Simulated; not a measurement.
# BP (F-43m): H_i (bond centre, by P), q = −1

Wanted: the geometry of H_i (bond centre, by P) at charge −1 in BP (F-43m), and the states that it brings. We take a cell of 54 host atoms with 1 H put in.

Main program and level: unnamed code; plane-wave PAW DFT, PBE; relaxation and single points of a defect supercell at fixed charge in a uniform background.

**1. The structure**

The cell holds 55 atoms: 27 B, 27 P and 1 H. Its edges and angles: a = 9.648 Å, b = 9.648 Å, c = 9.648 Å, α = 60.0°, β = 60.0°, γ = 60.0°. It derives from BP (space group F-43m). Nearest the centre at fractional (0.292, 0.625, 0.625): H55 at 0.00 Å, B35 at 0.98 Å, P10 at 0.98 Å, P28 at 2.48 Å, P12 at 2.48 Å, P16 at 2.48 Å, B29 at 2.48 Å, B33 at 2.48 Å. The cell carries charge −1.

As a file:

```xyz
55
Lattice="0.0000 6.8221 6.8221 6.8221 0.0000 6.8221 6.8221 6.8221 0.0000" Properties=species:S:1:pos:R:3 pbc="T T T"
B     0.0000    0.0000    0.0000
P     3.4111    3.4111    3.4111
B     2.2740    2.2740    0.0000
P     5.6851    5.6851    3.4111
B     4.5481    4.5481    0.0000
P     7.9592    7.9592    3.4111
B     2.2740    0.0000    2.2740
P     5.6851    3.4111    5.6851
B     4.5481    2.2740    2.2740
P     7.9592    5.6851    5.6851
B     6.8221    4.5481    2.2740
P    10.2332    7.9592    5.6851
B     4.5481    0.0000    4.5481
P     7.9592    3.4111    7.9592
B     6.8221    2.2740    4.5481
P    10.2332    5.6851    7.9592
B     9.0962    4.5481    4.5481
P    12.5073    7.9592    7.9592
B     0.0000    2.2740    2.2740
P     3.4111    5.6851    5.6851
B     2.2740    4.5481    2.2740
P     5.6851    7.9592    5.6851
B     4.5481    6.8221    2.2740
P     7.9592   10.2332    5.6851
B     2.2740    2.2740    4.5481
P     5.6851    5.6851    7.9592
B     4.5481    4.5481    4.5481
P     7.9592    7.9592    7.9592
B     6.8221    6.8221    4.5481
P    10.2332   10.2332    7.9592
B     4.5481    2.2740    6.8221
P     7.9592    5.6851   10.2332
B     6.8221    4.5481    6.8221
P    10.2332    7.9592   10.2332
B     9.0962    6.8221    6.8221
P    12.5073   10.2332   10.2332
B     0.0000    4.5481    4.5481
P     3.4111    7.9592    7.9592
B     2.2740    6.8221    4.5481
P     5.6851   10.2332    7.9592
B     4.5481    9.0962    4.5481
P     7.9592   12.5073    7.9592
B     2.2740    4.5481    6.8221
P     5.6851    7.9592   10.2332
B     4.5481    6.8221    6.8221
P     7.9592   10.2332   10.2332
B     6.8221    9.0962    6.8221
P    10.2332   12.5073   10.2332
B     4.5481    4.5481    9.0962
P     7.9592    7.9592   12.5073
B     6.8221    6.8221    9.0962
P    10.2332   10.2332   12.5073
B     9.0962    9.0962    9.0962
P    12.5073   12.5073   12.5073
H     8.5277    6.2536    6.2536
```

The host's dielectric constants go in as inputs: 9.31 for the electrons alone, 9.42 with the ions, computed on the host (DFPT, PBEsol, on the r2SCAN cell), and a cell off the functional's own equilibrium shifts the ionic part.

The cell's shortest repeat is 9.6 Å.

**2. Geometry, PBE**

Random displacements of about 0.05 Å break the site symmetry at the start, so that the relaxation can reach a distorted minimum if there is one. Forces are taken at the zone centre alone. The cell holds 1 electron more than the neutral one, with a uniform background that keeps it neutral on the whole.

Contents of qm1.relax_smeared/input.yaml:

```yaml
crystal:
  lattice:
    - [0.0, 2.27404919, 2.27404919]
    - [2.27404919, 0.0, 2.27404919]
    - [2.27404919, 2.27404919, 0.0]
  atoms:
    - { symbol: B, position: [0.0, 0.0, 0.0] }
    - { symbol: P, position: [0.75, 0.75, 0.75] }
  supercell: [3, 3, 3]
  defects: [{ interstitial: { symbol: H, position: [0.291667, 0.625, 0.625] } }]
total_charge: -1
basis:
  ecutwfc: 420
  xc_grid: 2
hamiltonian:
  xc: pbe
  pseudopotentials: { kind: paw, paw: { folder: soft_1 } }
kpoints:
  mp_grid: { grid: [1, 1, 1] }
scf:
  occupations: { method: fermi_dirac, width: 0.01 }
  max_iter: 60
output:
  forces: true
  charged_corrections: { epsilon: 9.31, static_epsilon: 9.42 }
relax:
  f_tol: 0.01
  max_steps: 80
  random_displacement: { amplitude: 0.05, seed: 5827 }
checkpoint:
  write: "../qm1.relax_smeared.run"
  compress: false
  write_wavefunctions: true
  write_every: 100000
```

Launch:

```
$ dft run input.yaml --threads 4 --pin off --max-ram 7536MiB --backend cpu --events-out ev --progress --plain --runs-dir out
```

Numbers of over 12 decimals in the logs are rounded to 6 here.

Log:

```text
[... repeated set-up lines and file paths are left out, and long positions are rounded to six places ...]
Engine: dft, aarch64-unknown-linux-gnu
Pseudopotentials: kind: paw
Pseudopotential: B, paw, valence charge 3, recommended cutoff 420 eV (normal), soft_1/B.paw
Pseudopotential: P, paw, valence charge 5, recommended cutoff 420 eV (normal), soft_1/P.paw
Pseudopotential: H, paw, valence charge 1, recommended cutoff 420 eV (normal), soft_1/H.paw
Functional definition: PBE
  parameter kappa = 0.804
  parameter beta = 0.066725
  exchange = pbe_x(kappa = kappa, mu = beta*pi^2/3)
  correlation = pbe_c(beta = beta)
Crystal: 55 atoms, lattice volume = 635.029 Å³
Basis set: ecut = 420 eV, 12339 PW (Γ), exchange–correlation on 144×144×144 points (8 copies of the dense FFT grid, shifted against one another)
Bands: 164, of which v1, the nominal top of the filled ones, is band 109 counted from 1 (108 counted from 0)
Symmetry: 1 space group operations
k-points: 1
Non-local potential: B, projectors of the file, l = 0: 2, l = 1: 2, l = 2: 1
Non-local potential: P, projectors of the file, l = 0: 2, l = 1: 2, l = 2: 1
Non-local potential: H, projectors of the file, l = 0: 2, l = 1: 1
PAW form: soft (Blöchl's): semilocal exchange-correlation on the pseudo side does not see the compensation charge
PAW one-centre angular grid: B, 110 points (default); XC on 64 Gauss nodes
PAW one-centre angular grid: P, 110 points (default); XC on 64 Gauss nodes
PAW one-centre angular grid: H, 110 points (default); XC on 64 Gauss nodes
Initial density: superposition of atomic densities (chi_scale 0.1, normalization cell, long waves kept (reshape's long-wave potential 0.01 eV rms))
Initial wavefunctions: pseudopotential atomic-orbital guess
Functional: x = pbe(κ = 0.804, μ = 0.219515), c = pbe(β = 0.066725)
SCF iter   1: F=—  HF=-24638.475915 eV  |F-HF|=—  |Δ(HF+E_count)|=         —  Δρ=9.90e-2  dr2=6.88e1  ethr=3.10e-3  ⟨swp⟩=8.0  Hψ=825  notcnv=0  defer=4
preconditioner: auto → Resta (q_TF=auto, 2.283 Å⁻¹)  ε∞=5.3  [insulator: Δε(μ)=0.106 eV  Ē_g=10.527 eV  σ=0.010 eV  W_gap=0.99  n_scr=136 (ndim 8)  ℏωp=21.8 eV  f_vac=0.000  D(μ)=2.01/eV (n_scr^D=0)  ε∞_Penn≈5.3]
SCF iter   2: F=—  HF=-24620.288374 eV  |F-HF|=—  |Δ(HF+E_count)|=    1.82e1  Δρ=4.57e-2  dr2=1.29e1  ethr=3.10e-3  ⟨swp⟩=3.0  Hψ=330  notcnv=0  defer=38
SCF iter   3: F=—  HF=-24616.393251 eV  |F-HF|=—  |Δ(HF+E_count)|=    3.90e0  Δρ=1.08e-2  dr2=8.53e-1  ethr=3.10e-3  ⟨swp⟩=2.0  Hψ=252  notcnv=0  defer=38
SCF iter   4: F=—  HF=-24616.341626 eV  |F-HF|=—  |Δ(HF+E_count)|=   5.16e-2  Δρ=2.31e-3  dr2=4.59e-2  ethr=3.91e-4  ⟨swp⟩=2.0  Hψ=315  notcnv=0  defer=38
SCF iter   5: F=—  HF=-24616.363376 eV  |F-HF|=—  |Δ(HF+E_count)|=   2.18e-2  Δρ=1.09e-3  dr2=1.26e-2  ethr=2.10e-5  ⟨swp⟩=3.0  Hψ=266  notcnv=0  defer=38
SCF iter   6: F=—  HF=-24616.367733 eV  |F-HF|=—  |Δ(HF+E_count)|=   4.36e-3  Δρ=2.60e-4  dr2=5.96e-4  ethr=5.78e-6  ⟨swp⟩=3.0  Hψ=210  notcnv=0  defer=38
SCF iter   7: F=—  HF=-24616.368599 eV  |F-HF|=—  |Δ(HF+E_count)|=   8.66e-4  Δρ=5.06e-5  dr2=2.79e-5  ethr=2.73e-7  ⟨swp⟩=2.0  Hψ=273  notcnv=0  defer=38
SCF iter   8: F=-24616.368617 eV  HF=-24616.368617 eV  |F-HF|=4.55e-7  |Δ(HF+E_count)|=   1.81e-5  Δρ=1.08e-5  dr2=1.03e-6  ethr=1.15e-9  ⟨swp⟩=5.0  Hψ=540  notcnv=0
SCF 1 converged in 8 iterations: F = -24616.368617 eV  dr2 = 1.03e-6
  greatest PAW one-centre occupation: 0.771 electrons in one spin orbital (limit 2), on the P atom at site 9 (counted from 0), in its partial waves of l = 0
relax step   1: F+E_penalty+E_count = -24616.36861741 eV  Δ(F+E_penalty+E_count) = +0.000e0 eV  max|allowed force component| = 1.388e1 eV/Å  Δτ_max = 0.0000 Å  (8 SCF iters, dr2 threshold 2.50e-6 eV, accepted)
[... the SCF cycles and remarks between the steps are left out from here to the last step ...]
relax step   2: F+E_penalty+E_count = -24620.84457441 eV  Δ(F+E_penalty+E_count) = -4.476e0 eV  max|allowed force component| = 7.113e0 eV/Å  Δτ_max = 0.1530 Å  (5 SCF iters, dr2 threshold 1.00e-4 eV, accepted)
relax step   3: F+E_penalty+E_count = -24623.22294376 eV  Δ(F+E_penalty+E_count) = -2.378e0 eV  max|allowed force component| = 1.952e0 eV/Å  Δτ_max = 0.1999 Å  (6 SCF iters, dr2 threshold 1.00e-4 eV, accepted)
relax step   4: F+E_penalty+E_count = -24623.53380016 eV  Δ(F+E_penalty+E_count) = -3.109e-1 eV  max|allowed force component| = 6.422e-1 eV/Å  Δτ_max = 0.0981 Å  (5 SCF iters, dr2 threshold 1.00e-4 eV, accepted)
relax step   5: F+E_penalty+E_count = -24623.58878910 eV  Δ(F+E_penalty+E_count) = -5.499e-2 eV  max|allowed force component| = 4.897e-1 eV/Å  Δτ_max = 0.0741 Å  (4 SCF iters, dr2 threshold 3.11e-5 eV, accepted)
relax step   6: F+E_penalty+E_count = -24623.62925557 eV  Δ(F+E_penalty+E_count) = -4.047e-2 eV  max|allowed force component| = 1.158e-1 eV/Å  Δτ_max = 0.0738 Å  (4 SCF iters, dr2 threshold 2.60e-5 eV, accepted)
relax step   7: F+E_penalty+E_count = -24623.63207772 eV  Δ(F+E_penalty+E_count) = -2.822e-3 eV  max|allowed force component| = 6.207e-2 eV/Å  Δτ_max = 0.0109 Å  (4 SCF iters, dr2 threshold 8.39e-7 eV, accepted)
relax step   8: F+E_penalty+E_count = -24623.63273234 eV  Δ(F+E_penalty+E_count) = -6.546e-4 eV  max|allowed force component| = 1.015e-2 eV/Å  Δτ_max = 0.0172 Å  (5 SCF iters, dr2 threshold 2.41e-7 eV, accepted)
SCF iter   1: F=—  HF=-24623.632404 eV  |F-HF|=—  |Δ(HF+E_count)|=         —  Δρ=7.38e-5  dr2=3.14e-5  ethr=1.30e-7  ⟨swp⟩=5.0  Hψ=387  notcnv=0  defer=49
SCF iter   2: F=—  HF=-24623.632767 eV  |F-HF|=—  |Δ(HF+E_count)|=   3.63e-4  Δρ=3.82e-5  dr2=7.16e-6  ethr=1.44e-8  ⟨swp⟩=2.0  Hψ=196  notcnv=0  defer=49
SCF iter   3: F=—  HF=-24623.632765 eV  |F-HF|=—  |Δ(HF+E_count)|=   1.48e-6  Δρ=5.14e-6  dr2=1.57e-7  ethr=3.28e-9  ⟨swp⟩=2.0  Hψ=210  notcnv=0  defer=49
SCF iter   4: F=-24623.632765 eV  HF=-24623.632765 eV  |F-HF|=2.72e-9  |Δ(HF+E_count)|=   6.51e-9  Δρ=1.42e-6  dr2=1.30e-8  ethr=4.59e-11  ⟨swp⟩=5.0  Hψ=472  notcnv=0
SCF 9 converged in 4 iterations: F = -24623.632765 eV  dr2 = 1.30e-8
relax step   9: F+E_penalty+E_count = -24623.63276515 eV  Δ(F+E_penalty+E_count) = -3.281e-5 eV  max|allowed force component| = 1.866e-3 eV/Å  Δτ_max = 0.0024 Å  (4 SCF iters, accepted)
NSCF: frozen V_eff on 1 k-points
the band table was solved once a step of the walk had ended and its energy, with any forces and stress, was formed, with the checks that follow a solve (957 applications of the Hamiltonian). They found nothing against the state; [...]
SCF converged after 4 iterations
Free energy (F): -24623.632765 eV
Harris-Foulkes:  -24623.632765 eV  (|F-HF|=2.72e-9)
Internal energy: -24623.632765 eV  (E = F + TS)
E sigma→0 (E₀):  -24623.632765 eV
Fermi energy:    10.024772 eV
--- Per-component energies (eV) ---
  E_band       = 624.049382
  E_kinetic    = 3351.367148
  E_local      = -1754.830862  (includes V_loc(G=0)·N_el)
  E_nonlocal   = 1067.662333
  E_hartree    = 501.318421
  E_xc         = -2911.967509
  E_vxc        = -2764.863508  (∫ρ·V_xc dr)
  E_paw        = -17182.171034  (= ΣΔE_a)
  E_vpaw       = -277.921248  (= ΣTr[D̂ρ^β])
  E_aug_tail   = -0.000940  (compensation charges beyond the density's cutoff)
  E_ewald      = -7695.010322
  E_smearing   = -0.000000  (= −TS)
  E_closure    = -0.000000  (closes the sum)
  E_deformation_potential = -16.169899  (in the stress; not in F)
  Σ components = -24623.632765   (vs F -24623.632765, Δ=0.00e0)
--- Forces (eV/Å), atoms counted from 1 ---
  atom   1  B      0.00062361     0.00009148    -0.00029110
  atom   2  P     -0.00030722     0.00014741     0.00008821
  [... 7 atoms left out ...]
  atom  10  P      0.00023163     0.00053479     0.00051308
  [... 1 atom left out ...]
  atom  12  P      0.00011150     0.00030958    -0.00110785
  [... 3 atoms left out ...]
  atom  16  P      0.00043227    -0.00097743     0.00050563
  atom  17  B      0.00047741    -0.00057236     0.00005338
  [... 10 atoms left out ...]
  atom  28  P     -0.00085186     0.00052577     0.00040542
  atom  29  B     -0.00063589     0.00060253    -0.00010282
  [... 3 atoms left out ...]
  atom  33  B      0.00019272     0.00008560     0.00170478
  [... 1 atom left out ...]
  atom  35  B     -0.00141306    -0.00186586    -0.00093643
  [... 15 atoms left out ...]
  atom  51  B     -0.00001179     0.00024589     0.00018238
  [... 3 atoms left out ...]
  atom  55  H     -0.00121848    -0.00066314    -0.00008551
  max |Σ_I F_I| component: 3.75e-5 eV/Å
--- Charged-cell corrections in eV (Makov–Payne, q = -1.000 e, ε = 9.420) ---
  F (periodic)     = -24623.632765  (uncorrected; the corrections below are reported, never added to it)
  E_corr1          = +0.256830  (monopole, q²α_M/2εL)
  F Makov-Payne    = -24623.375935  (F + E_corr1; no measured alignment; for a localised charge, not one spread in a band: unchecked)
  no potential alignment in this run, which stands beside a crystal: run the host's input off dft write-host-input, and read the two finished runs by dft place-levels (neither reads a slab, a wire or a sheet, whose cell leaves a vacuum)
--- Band table (eV) ---
  k-point 0: bands = ["-6.2387", "-4.6001", "-4.3655", "-4.3265", [... 156 left out ...] "16.6545", "17.2118", "17.2374", "17.2374"]
--- Relaxed structure (9 steps of the walk, 9 accepted, 0 SCFs on fresh bases) ---
  F+E_penalty+E_count = -24623.63276515 eV   max|allowed force component| = 1.866e-3 eV/Å
  atoms:
    - { symbol: B, position: [-0.000167, 0.000465, 0.000836] }
    - { symbol: P, position: [0.250459, 0.249880, 0.250262] }
    [... 7 atoms left out ...]
    - { symbol: P, position: [0.221613, 0.555591, 0.555980] }
    [... 1 atom left out ...]
    - { symbol: P, position: [0.252094, 0.586065, 0.919522] }
    [... 3 atoms left out ...]
    - { symbol: P, position: [0.252094, 0.919128, 0.586445] }
    - { symbol: B, position: [-0.008122, 0.666666, 0.667054] }
    [... 10 atoms left out ...]
    - { symbol: P, position: [0.585148, 0.586061, 0.586442] }
    - { symbol: B, position: [0.332694, 0.325857, 0.667051] }
    [... 3 atoms left out ...]
    - { symbol: B, position: [0.332690, 0.666660, 0.326246] }
    [... 1 atom left out ...]
    - { symbol: B, position: [0.344978, 0.678957, 0.679357] }
    [... 15 atoms left out ...]
    - { symbol: B, position: [0.665447, 0.667177, 0.335458] }
    [... 3 atoms left out ...]
    - { symbol: H, position: [0.293999, 0.628045, 0.628503] }
```

Elapsed: 20 s, on 4 threads of Arm Neoverse V2, shared host; peak memory 0.73 GiB.

The steps of the relaxation:

```csv
step,energy less that of the first step (eV),largest force component (eV/Å)
1,0.0000,13.8838
2,-4.4760,7.1134
3,-6.8543,1.9517
4,-7.1652,0.6422
5,-7.2202,0.4897
6,-7.2606,0.1158
7,-7.2635,0.0621
8,-7.2641,0.0102
9,-7.2641,0.0019
```

The atoms that moved most (Å, from the sites as typed, ahead of the random displacement, the mean shift of all atoms taken out):

```csv
atom,dx,dy,dz,length
P10,-0.380,-0.380,-0.380,0.658
B35,0.166,0.166,0.166,0.288
B17,-0.001,-0.052,-0.052,0.074
B33,-0.052,-0.052,-0.001,0.074
B29,-0.052,-0.001,-0.052,0.074
H55,0.041,0.040,0.040,0.070
P12,0.034,0.034,0.036,0.060
P16,0.034,0.036,0.034,0.060
```

The largest force component ends at 0.0019 eV/Å, within the tolerance of 0.01 eV/Å. The energy fell by 7.26 eV, counted from the randomly displaced start.

Neighbours of H55 at the end:

```csv
atom,distance (Å)
B35,1.203
P10,1.712
P12,2.470
P16,2.471
P28,2.471
B17,2.597
B29,2.597
B33,2.597
```

Among the bonds that opened: P10–B35 1.97 to 2.92 Å.

(Part 1 of 2 ends here.)

[Logs are printed without paths, hosts, clocks, repeated set-up lines and the standing remarks that a program may print on its own settings, such as how far it seeks lower states.]

[Hosts, paths, dates, database ids (printed as entryN), source tags and the programs' standing remarks are cut or masked in the printed files.]

[A defect's name tells the site on which it was built; relaxed atoms can leave that site.]

[For some hosts the program warned that the k-mesh of the response run may be too coarse for force constants and the static dielectric constant; such warnings are not shown here.]
